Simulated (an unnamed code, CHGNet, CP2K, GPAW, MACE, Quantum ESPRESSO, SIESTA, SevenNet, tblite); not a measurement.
# GPAW runs on H15W3C3S4N3 (P-1) (56 atoms)

Wanted: GPAW inputs and outputs for H15W3C3S4N3 (P-1) (56 atoms), checked against a plane-wave reference.

Method: the method is named at each step, in GPAW 26.7.0.

**1. Set-up**

The cell holds 56 atoms: 30 H, 6 W, 6 C, 8 S and 6 N. Its edges and angles: a = 9.085 Å, b = 9.160 Å, c = 9.566 Å, α = 103.7°, β = 116.6°, γ = 106.3°. It derives from H15W3C3S4N3 (P-1), repeated 1×1×1. H15W3C3S4N3, space group P-1, structure from the Crystallography Open Database, 1 x 1 x 1 conventional cells; positions as listed; bonds to H set to neutron lengths (C-H 1.089, N-H 1.015, O-H 0.983, B-H 1.19 Å) where the listed ones are shorter. Then every atom was moved at random, 0.03 Å r.m.s. a Cartesian component (hydrogen 0.6 of that).

The yardstick, on the same geometry:

- method: Kohn-Sham DFT, PBE, PAW, plane waves (unnamed code); cutoff 420 eV, Γ point, fermi-dirac smearing of 0.05 eV; PAW set soft_2
- r.m.s. force component: 0.8714 eV/Å
- longest force: 4.572 eV/Å
- pressure: 3.508 GPa
- gap (highest filled to lowest empty level): 0.5431 eV
- SCF cycles: 14
- time: 5.1 s on 4 threads of Arm Neoverse V1, shared host
- CPU time: 18 s

**2. PBE, LCAO dzp, h 0.18 Å**

Method: Kohn-Sham DFT, PBE, PAW, atomic orbitals (dzp).

Contents of run.py:

```python
import numpy as np
from ase.io import read
from gpaw import GPAW, FermiDirac

atoms = read("structure.xyz")
atoms.calc = GPAW(
    mode="lcao",
    basis="dzp",
    h=0.18,
    xc="PBE",
    kpts={"size": (1, 1, 1), "gamma": True},
    occupations=FermiDirac(0.05),
    maxiter=200,
    symmetry={"point_group": False},
    txt="gpaw.txt",
)
energy = atoms.get_potential_energy(force_consistent=True)
forces = atoms.get_forces()
print(f"energy {energy:.6f} eV")
print("forces (eV/A)")
for i, (a, f) in enumerate(zip(atoms, forces)):
    print(f"{i:4d} {a.symbol:2s} {f[0]:10.5f} {f[1]:10.5f} {f[2]:10.5f}")
print(f"Fermi level {atoms.calc.get_fermi_level():.4f} eV")
for k in range(len(atoms.calc.get_ibz_k_points())):
    for s in range(atoms.calc.get_number_of_spins()):
        e = atoms.calc.get_eigenvalues(kpt=k, spin=s)
        n = np.searchsorted(e, atoms.calc.get_fermi_level())
        print(f"k {k} spin {s} levels about the Fermi level:", np.round(e[max(n - 6, 0):n], 4).tolist(), "|", np.round(e[n:n + 6], 4).tolist())
```

Contents of structure.xyz:

```xyz
56
Lattice="9.08470 0.00000 0.00000 -2.56559 8.79358 0.00000 -4.28655 -3.61609 7.74969" Properties=species:S:1:pos:R:3 pbc="T T T"
H -2.52087 3.11155 2.84902
H 4.75689 2.12939 4.94787
H 4.97543 2.67950 2.45820
H -2.80523 2.51350 5.28010
H -0.84162 5.19989 7.51945
H 3.03944 -0.03004 0.25434
H 3.29462 -3.18065 7.65739
H -1.06731 8.37211 0.07858
H 0.02169 5.67879 4.05185
H 2.24175 -0.50472 3.70141
H 0.09498 6.21466 2.48013
H 2.12624 -1.03517 5.22360
H 6.39902 2.28353 0.59285
H -4.13870 2.87532 7.13328
H 6.88507 4.00107 0.67864
H -4.69034 1.15780 7.08399
H 5.24469 3.62238 0.26659
H -2.99664 1.54414 7.42653
H 0.45869 4.29719 5.66549
H 1.79027 0.84487 2.06289
H -0.25346 3.01586 6.69922
H 2.49894 2.19571 1.06752
H 1.41985 3.45642 6.87599
H 0.76008 1.71682 0.83363
H -0.73050 4.00314 2.56104
H 2.92361 1.16113 5.18795
H 0.77852 3.48675 3.40614
H 1.47722 1.64360 4.31472
H 0.88997 4.12310 1.76685
H 1.35168 1.10837 6.01546
W 5.09224 5.39563 3.24960
W -2.81297 -0.17630 4.63090
W 4.36518 7.76573 2.20130
W -2.12078 -2.48219 5.62643
W 2.62297 6.37347 3.60694
W -0.40774 -1.18368 4.09587
C 6.10670 3.29450 0.85316
C -3.84871 1.81964 6.91110
C 0.46140 3.81361 6.67605
C 1.74412 1.31995 1.04737
C 0.32395 4.21403 2.68690
C 1.87610 0.99128 5.04823
S 4.69571 -0.12718 2.64164
S -2.42668 5.29183 5.13029
S 3.43431 5.60595 1.38355
S -1.13467 -0.42081 6.26531
S -2.48808 6.70897 1.87062
S 4.72568 -1.59261 5.79956
S 3.41561 4.23876 4.62587
S -1.14088 0.95338 3.10600
N 5.77046 3.39208 2.28004
N -3.47587 1.77905 5.47988
N 0.08401 4.84320 7.72567
N -2.15061 -3.24865 7.74093
N 0.46178 5.60925 3.20752
N 1.68092 -0.42302 4.58751
```

Run with:

```bash
$ OMP_NUM_THREADS=1 python run.py > output.txt
```

The log of the run:

```text
energy -310.512763 eV
forces (eV/A)
   0 H     0.71199   -0.79356    0.40109
   1 H     0.53680   -0.13241    0.26513
   2 H     1.24379    0.80452    0.04347
   3 H     0.85539    0.81599    0.02442
   4 H    -0.91667    0.44915   -0.43278
   5 H     0.78455   -0.20957    0.20394
   6 H     0.79378    1.12733   -0.32004
   7 H    -0.67817   -0.82021    0.00588
   8 H    -2.58128    0.56296    3.35012
   9 H     0.05320   -0.04794    0.42192
  10 H    -0.84857    0.75478   -0.15941
  11 H     1.12018   -1.36154    1.52905
  12 H     0.36897   -0.82039   -0.35211
  13 H    -0.07280   -0.17536    0.36753
  14 H     1.37734    0.92199   -0.51018
  15 H    -0.54273   -0.57806    0.23062
  16 H    -0.53820    0.03120   -0.30837
  17 H     2.26917   -0.84273    1.93225
  18 H    -0.00311   -0.19725    0.21721
  19 H    -0.23485    0.12292   -0.31210
  20 H    -0.86343   -1.00342    0.06750
  21 H    -0.84430   -0.87194   -0.15566
  22 H     2.38860   -0.92976    0.58934
  23 H    -0.88445    0.31267   -0.07210
[...]
48 S    -0.34277   -0.50856    0.16226
  49 S     0.20057    0.74488    0.15280
  50 N    -2.38087   -0.26930    0.37814
  51 N    -1.83732   -0.52147   -0.74501
  52 N     0.42688   -2.13895    0.32669
  53 N    -0.09243    0.64736    0.02163
  54 N     3.66870   -1.52449   -3.41221
  55 N    -0.87406    1.75289   -2.25470
Fermi level 3.8102 eV
k 0 spin 0 levels about the Fermi level: [3.1889, 3.2218, 3.2319, 3.3685, 3.4486, 3.5288] | [4.087, 4.186, 6.8426, 6.9212, 7.0624, 7.1142]
```

gpaw.txt:

```text
Input parameters:
  mode=LCAO(),
  basis={'default': 'dzp'},
  h=0.18,
  kpts=MonkhorstPack(size=(1, 1, 1), gamma=True),
  maxiter=200,
  occupations=Occupations(name='fermi-dirac', width=0.05, fixmagmom=False),
  symmetry=Symmetry(point_group=False),
  xc=XC(name='PBE')
Unit cell  # Å
| periodic |         x |         y |        z |  lengths |     angles |
|----------|-----------|-----------|----------|----------|------------|
|      yes |  9.084700 |  0.000000 | 0.000000 | 9.084700 | 103.732008 |
|      yes | -2.565590 |  8.793580 | 0.000000 | 9.160202 | 116.622024 |
|      yes | -4.286550 | -3.616090 | 7.749690 | 9.565998 | 106.264983 |
Number of symmetries: 1
Symmetry operations  # r_c * U_cc + t_c -> r_c
|   | kind |            matrix            |
|---|------|------------------------------|
| 0 |  E   |  1, 0, 0,  0, 1, 0,  0, 0, 1 |
BZ-sampling:
  Number of BZ points: 1
  Number of IBZ points: 1
  Monkhorst-Pack size: [1, 1, 1]
  Monkhorst-Pack shift: [0, 0, 0]
[... lines left out ...]
  Fermi-Dirac:
[... lines left out ...]
xc functional:
  name: PBE with 2 nearest neighbor stencil
interpolation: tri-quintic # 5. degree polynomial
convergence criteria:
- Maximum [total energy] change in last 3 cyles: 0.0005 eV / valence electron
- Maximum integral of absolute [dens]ity change: 0.0001 electrons / valence electron
- Maximum integral of absolute [eigenst]ate change: 4e-08 eV^2 / valence electron
maximum number of iterations: 200
SCF iterations
|iter     |      energy | eigst |  dens |
|---------|-------------|-------|-------|
|iter:   1| -319.860510 |      c|       |
|iter:   2| -317.864806 |      c| -0.96 |
|iter:   3| -313.900192 |      c| -0.99 |
|iter:   4| -318.108822 |      c| -1.33 |
|iter:   5| -310.861268 |      c| -1.30 |
|iter:   6| -310.592978 |      c| -1.76 |
|iter:   7| -310.571887 |      c| -1.98 |
|iter:   8| -310.516086c|      c| -2.12 |
|iter:   9| -310.517225c|      c| -2.57 |
|iter:  10| -310.510573c|      c| -2.70 |
|iter:  11| -310.509940c|      c| -3.02 |
|iter:  12| -310.509687c|      c| -3.28 |
|iter:  13| -310.509685c|      c| -3.64 |
|iter:  14| -310.509678c|      c| -4.20c|
Converged in 14 steps
Energy contributions relative to reference atoms: (reference = -2734921.791696)
Energy contributions:
  Kinetic:         383.899492
  Coulomb:        -401.705744
  Zero:              5.769420
  External:          0.000000
  Xc:             -298.469761
  Entropy:          -0.006170
  Spinorbit:         0.000000
  ----------------------------
  Free energy:    -310.512763
  Extrapolated:   -310.509678
dipole moment: (-15.907139, -13.103927, 37.000085)  # |e|*Ang
Fermi level: 3.810
Eigenvalues  # (at kpt = [0.000, 0.000, 0.000])
| band index |      eig [eV] | occ [0-2] |
|------------|---------------|-----------|
|          0 |       -69.421 |     2.000 |
|        ... |               |           |
|        100 |         3.050 |     2.000 |
|        101 |         3.115 |     2.000 |
[...]
|        115 |         7.238 |     0.000 |
|        ... |               |           |
|        133 |         9.351 |     0.000 |
Gap: 0.558 eV
Transition (v -> c):
  (s=0, k=0, n=107, [0.00, 0.00, 0.00]) -> (s=0, k=0, n=108, [0.00, 0.00, 0.00])
No difference between direct/indirect transitions
```

Hardware: 1 thread of Arm Neoverse V1, shared host.

Banners, paths, timers and routine set-up lines are dropped from the logs unmarked, and long logs keep their key lines alone; longer cuts are marked.

Numbers from this run, and their distance from the reference:

- r.m.s. force component: 1.06 eV/Å
- r.m.s. difference of force components: 334.9 meV/Å
- longest difference of force vectors: 829 meV/Å
- force difference over r.m.s. force: 38.43 %
- slope of forces against the reference's: 1.166
- correlation of force components: 0.9585
- gap (highest filled to lowest empty level): 0.5582 eV
- gap difference: 0.0151 eV

This run lies far from the reference in forces at the same functional.

Length of the force difference by element (eV/Å):

| element | atoms | mean | most |
| --- | --- | --- | --- |
| C | 6 | 0.39 | 0.52 |
| H | 30 | 0.57 | 0.83 |
| N | 6 | 0.72 | 0.82 |
| S | 8 | 0.54 | 0.69 |
| W | 6 | 0.61 | 0.68 |

Levels nearest the highest filled one (eV from it): -0.34, -0.31, -0.30, -0.16, -0.08, 0.00, 0.56, 0.66, 3.31, 3.39, 3.53, 3.59.

The surroundings of N55, which bears the longest force, nearest first, numbered as they follow in the input and with coordinates relative to it.

| atom | x | y | z | distance (Å) | bonds | Fx | Fy | Fz (eV/Å) |
| --- | --- | --- | --- | --- | --- | --- | --- | --- |
| N55 | 0.00 | 0.00 | 0.00 | 0.00 | 4 | 3.67 | -1.52 | -3.41 |
| H9 | -0.44 | 0.07 | 0.84 | 0.95 | 1 | -2.58 | 0.56 | 3.35 |
| H11 | -0.37 | 0.61 | -0.73 | 1.01 | 1 | -0.85 | 0.75 | -0.16 |
| C41 | -0.14 | -1.40 | -0.52 | 1.50 | 4 | 0.57 | 0.44 | 1.36 |
| H25 | -1.19 | -1.61 | -0.65 | 2.10 | 1 | -0.82 | -0.42 | -0.29 |
| H29 | 0.43 | -1.49 | -1.44 | 2.11 | 1 | 0.29 | 0.00 | -0.81 |
| H27 | 0.32 | -2.12 | 0.20 | 2.16 | 1 | -0.20 | 0.28 | -0.07 |
| W35 | 2.16 | 0.76 | 0.40 | 2.33 | 5 | -0.29 | -0.47 | -0.69 |
| H19 | 0.00 | -1.31 | 2.46 | 2.79 | 1 | 0.00 | -0.20 | 0.22 |
| H10 | -0.79 | 2.68 | 0.49 | 2.84 | 1 | 0.05 | -0.05 | 0.42 |

Atoms are counted from 1 here, from 0 in the log.

Forces lie 38 % from the reference's.

**3. PBE, LCAO dzp, h 0.16 Å**

Method: Kohn-Sham DFT, PBE, PAW, atomic orbitals (dzp).

run.py, as its differences from that of step 2:

```diff
@@ -8,3 +8,3 @@
     basis="dzp",
-    h=0.18,
+    h=0.16,
     xc="PBE",
```

structure.xyz is that of step 2.

The log of the run:

```text
energy -312.480487 eV
forces (eV/A)
   0 H     0.72037   -0.80077    0.41087
   1 H     0.53325   -0.14101    0.26748
   2 H     1.23696    0.81013    0.03287
   3 H     0.87765    0.82225    0.02679
   4 H    -0.91877    0.43278   -0.43509
   5 H     0.79888   -0.21254    0.20954
[...]
53 N    -0.06088    0.60072    0.02017
  54 N     3.73023   -1.48078   -3.37788
  55 N    -0.84195    1.64259   -2.23360
Fermi level 3.8092 eV
k 0 spin 0 levels about the Fermi level: [3.1877, 3.2208, 3.2309, 3.3675, 3.4476, 3.5277] | [4.086, 4.185, 6.841, 6.9197, 7.0613, 7.1132]
```

gpaw.txt:

```text
Input parameters:
  mode=LCAO(),
  basis={'default': 'dzp'},
  h=0.16,
  kpts=MonkhorstPack(size=(1, 1, 1), gamma=True),
  maxiter=200,
  occupations=Occupations(name='fermi-dirac', width=0.05, fixmagmom=False),
[... lines left out ...]
  Fermi-Dirac:
[... lines left out ...]
convergence criteria:
- Maximum [total energy] change in last 3 cyles: 0.0005 eV / valence electron
[... lines left out ...]
Converged in 14 steps
[... lines left out ...]
  Free energy:    -312.480487
[... lines left out ...]
Fermi level: 3.809
[... lines left out ...]
|        ... |               |           |
|        133 |         9.350 |     0.000 |
Gap: 0.558 eV
Transition (v -> c):
  (s=0, k=0, n=107, [0.00, 0.00, 0.00]) -> (s=0, k=0, n=108, [0.00, 0.00, 0.00])
No difference between direct/indirect transitions
```

Hardware: 1 thread.

Against the reference:

```yaml
r_m_s_force_component: 1.058 eV/Å
r_m_s_difference_of_force_components: 333.5 meV/Å
longest_difference_of_force_vectors: 833 meV/Å
force_difference_over_r_m_s_force: 38.27 %
slope_of_forces_against_the_reference_s: 1.164
correlation_of_force_components: 0.9586
spacing_of_highest_filled_and_lowest_empty_level: 0.5583 eV
gap_difference: 0.0152 eV
energy_less_the_same_level_run_s: -35.14 meV/atom
r_m_s_force_difference_from_the_same_level_run: 24.58 meV/Å
```

This run lies far from the reference in forces at the same functional.

Against the first run (38 %), the force difference from the reference is 38 %: the change moves forces by 25 meV/Å r.m.s., so most of the difference comes from elsewhere.

**4. PBE, LCAO dzp, h 0.18 Å, other mixer settings**

Method: Kohn-Sham DFT, PBE, PAW, atomic orbitals (dzp).

run.py, as its differences from that of step 3:

```diff
@@ -2,3 +2,3 @@
 from ase.io import read
-from gpaw import GPAW, FermiDirac
+from gpaw import GPAW, FermiDirac, Mixer
 
@@ -8,3 +8,3 @@
     basis="dzp",
-    h=0.16,
+    h=0.18,
     xc="PBE",
@@ -12,2 +12,3 @@
     occupations=FermiDirac(0.05),
+    mixer=Mixer(0.03, 7, 100),
     maxiter=200,
```

structure.xyz is that of step 3.

The log of the run:

```text
energy -310.512763 eV
forces (eV/A)
   0 H     0.71291   -0.79445    0.40108
   1 H     0.53562   -0.13166    0.26512
   2 H     1.24256    0.80343    0.04312
   3 H     0.85614    0.81705    0.02462
   4 H    -0.91818    0.44870   -0.43390
   5 H     0.78607   -0.20943    0.20497
   6 H     0.79462    1.12793   -0.32082
   7 H    -0.67904   -0.82120    0.00663
   8 H    -2.58196    0.56218    3.35050
   9 H     0.05410   -0.04729    0.42141
  10 H    -0.84902    0.75519   -0.16085
  11 H     1.12052   -1.36152    1.52962
  12 H     0.36881   -0.81904   -0.35059
  13 H    -0.07293   -0.17658    0.36628
  14 H     1.37627    0.92215   -0.50895
  15 H    -0.54177   -0.57803    0.22961
  16 H    -0.53988    0.03132   -0.30733
  17 H     2.27033   -0.84277    1.93138
  18 H    -0.00353   -0.19663    0.21883
  19 H    -0.23465    0.12239   -0.31373
  20 H    -0.86407   -1.00257    0.06895
  21 H    -0.84364   -0.87251   -0.15709
  22 H     2.38806   -0.92842    0.59058
  23 H    -0.88396    0.31156   -0.07287
[...]
48 S    -0.35087   -0.51803    0.16079
  49 S     0.20768    0.75470    0.15430
  50 N    -2.38091   -0.26738    0.37723
  51 N    -1.83700   -0.52208   -0.74464
  52 N     0.42744   -2.14055    0.32711
  53 N    -0.09293    0.64743    0.02183
  54 N     3.67126   -1.52606   -3.41225
  55 N    -0.87751    1.75360   -2.25316
Fermi level 3.8107 eV
k 0 spin 0 levels about the Fermi level: [3.1893, 3.2224, 3.2324, 3.3689, 3.4491, 3.5291] | [4.0876, 4.1863, 6.8428, 6.9215, 7.0629, 7.1143]
```

gpaw.txt:

```text
Input parameters:
  mode=LCAO(),
  basis={'default': 'dzp'},
  h=0.18,
  kpts=MonkhorstPack(size=(1, 1, 1), gamma=True),
  maxiter=200,
  mixer=Pulay(name='pulay', nmaxold=7, beta=0.03, weight=100, sigma=0.015, g_ss=None),
  occupations=Occupations(name='fermi-dirac', width=0.05, fixmagmom=False),
  symmetry=Symmetry(point_group=False),
  xc=XC(name='PBE')
Unit cell  # Å
[... lines left out ...]
  Fermi-Dirac:
[... lines left out ...]
convergence criteria:
- Maximum [total energy] change in last 3 cyles: 0.0005 eV / valence electron
[... lines left out ...]
Converged in 22 steps
[... lines left out ...]
  Free energy:    -310.512763
  Extrapolated:   -310.509681
dipole moment: (-15.906967, -13.104325, 37.000582)  # |e|*Ang
Fermi level: 3.811
Eigenvalues  # (at kpt = [0.000, 0.000, 0.000])
| band index |      eig [eV] | occ [0-2] |
|------------|---------------|-----------|
|          0 |       -69.421 |     2.000 |
|        ... |               |           |
|        100 |         3.051 |     2.000 |
|        101 |         3.116 |     2.000 |
[...]
|        115 |         7.238 |     0.000 |
|        ... |               |           |
|        133 |         9.352 |     0.000 |
Gap: 0.558 eV
Transition (v -> c):
  (s=0, k=0, n=107, [0.00, 0.00, 0.00]) -> (s=0, k=0, n=108, [0.00, 0.00, 0.00])
No difference between direct/indirect transitions
```

Compared with the plane-wave run:

```yaml
r_m_s_force_component: 1.06 eV/Å
r_m_s_difference_of_force_components: 335.4 meV/Å
longest_difference_of_force_vectors: 829.6 meV/Å
force_difference_over_r_m_s_force: 38.49 %
slope_of_forces_against_the_reference_s: 1.166
correlation_of_force_components: 0.9584
spacing_of_highest_filled_and_lowest_empty_level: 0.5585 eV
gap_difference: 0.0154 eV
energy_less_the_same_level_run_s: 0 meV/atom
r_m_s_force_difference_from_the_same_level_run: 2.634 meV/Å
```

This run lies far from the reference in forces at the same functional.

Against the first run (38 %), the force difference from the reference is 38 % (22 SCF steps against 14): another solver or mixer reaches the same state.

**5. PBE, LCAO szp(dzp), h 0.18 Å**

Method: Kohn-Sham DFT, PBE, PAW, atomic orbitals (szp(dzp)).

run.py, as its differences from that of step 4:

```diff
@@ -2,3 +2,3 @@
 from ase.io import read
-from gpaw import GPAW, FermiDirac, Mixer
+from gpaw import GPAW, FermiDirac
 
@@ -7,3 +7,3 @@
     mode="lcao",
-    basis="dzp",
+    basis="szp(dzp)",
     h=0.18,
@@ -12,3 +12,2 @@
     occupations=FermiDirac(0.05),
-    mixer=Mixer(0.03, 7, 100),
     maxiter=200,
```

structure.xyz is that of step 4.

The log of the run:

```text
energy -289.442577 eV
forces (eV/A)
   0 H     1.88662   -1.25882    1.22361
   1 H    -0.50044    0.42854   -0.36767
   2 H     0.35147   -0.05071    0.22149
   3 H     1.75117    1.91084   -0.23265
   4 H    -2.34136    0.92179   -0.75512
   5 H     2.08564   -0.73628    0.62266
[...]
53 N    -0.19634    1.86709   -1.61721
  54 N     5.34604   -1.54951   -3.42823
  55 N    -2.74612    1.85800   -2.54251
Fermi level 3.9398 eV
k 0 spin 0 levels about the Fermi level: [3.3178, 3.3409, 3.3572, 3.4817, 3.5701, 3.6489] | [4.2251, 4.3318, 7.0317, 7.2485, 7.2942, 7.3859]
```

gpaw.txt:

```text
Input parameters:
  mode=LCAO(),
  basis={'default': 'szp(dzp)'},
  h=0.18,
  kpts=MonkhorstPack(size=(1, 1, 1), gamma=True),
  maxiter=200,
  occupations=Occupations(name='fermi-dirac', width=0.05, fixmagmom=False),
[... lines left out ...]
  Fermi-Dirac:
[... lines left out ...]
convergence criteria:
- Maximum [total energy] change in last 3 cyles: 0.0005 eV / valence electron
[... lines left out ...]
Converged in 14 steps
[... lines left out ...]
  Free energy:    -289.442577
[... lines left out ...]
Fermi level: 3.940
[... lines left out ...]
|        ... |               |           |
|        133 |         9.699 |     0.000 |
Gap: 0.576 eV
Transition (v -> c):
  (s=0, k=0, n=107, [0.00, 0.00, 0.00]) -> (s=0, k=0, n=108, [0.00, 0.00, 0.00])
No difference between direct/indirect transitions
```

Numbers from this run, and their distance from the reference:

```
r.m.s. force component                           : 1.591 eV/Å
r.m.s. difference of force components            : 1075 meV/Å
longest difference of force vectors              : 2732 meV/Å
force difference over r.m.s. force               : 123.3 %
slope of forces against the reference's          : 1.406
correlation of force components                  : 0.7703
gap (highest filled to lowest empty level) : 0.5762 eV
gap difference                                   : 0.0331 eV
```

This is a coarse setting, run to see what it loses.

Against the first run (38 %), the force difference from the reference is 123 %, with 396 basis functions against 584: the smaller basis costs accuracy.

(Continued in part 2 of 2.)

[Also dropped from logs without a mark: logging warnings of Python, and SIESTA's first energy breakdown and zero terms.]

[Logs are printed without paths, hosts, clocks, repeated set-up lines and the standing remarks that a program may print on its own settings, such as how far it seeks lower states.]

[Hosts, paths, dates, database ids (printed as entryN), source tags and the programs' standing remarks are cut or masked in the printed files.]

[This study's Quantum ESPRESSO runs used version 7.5.]
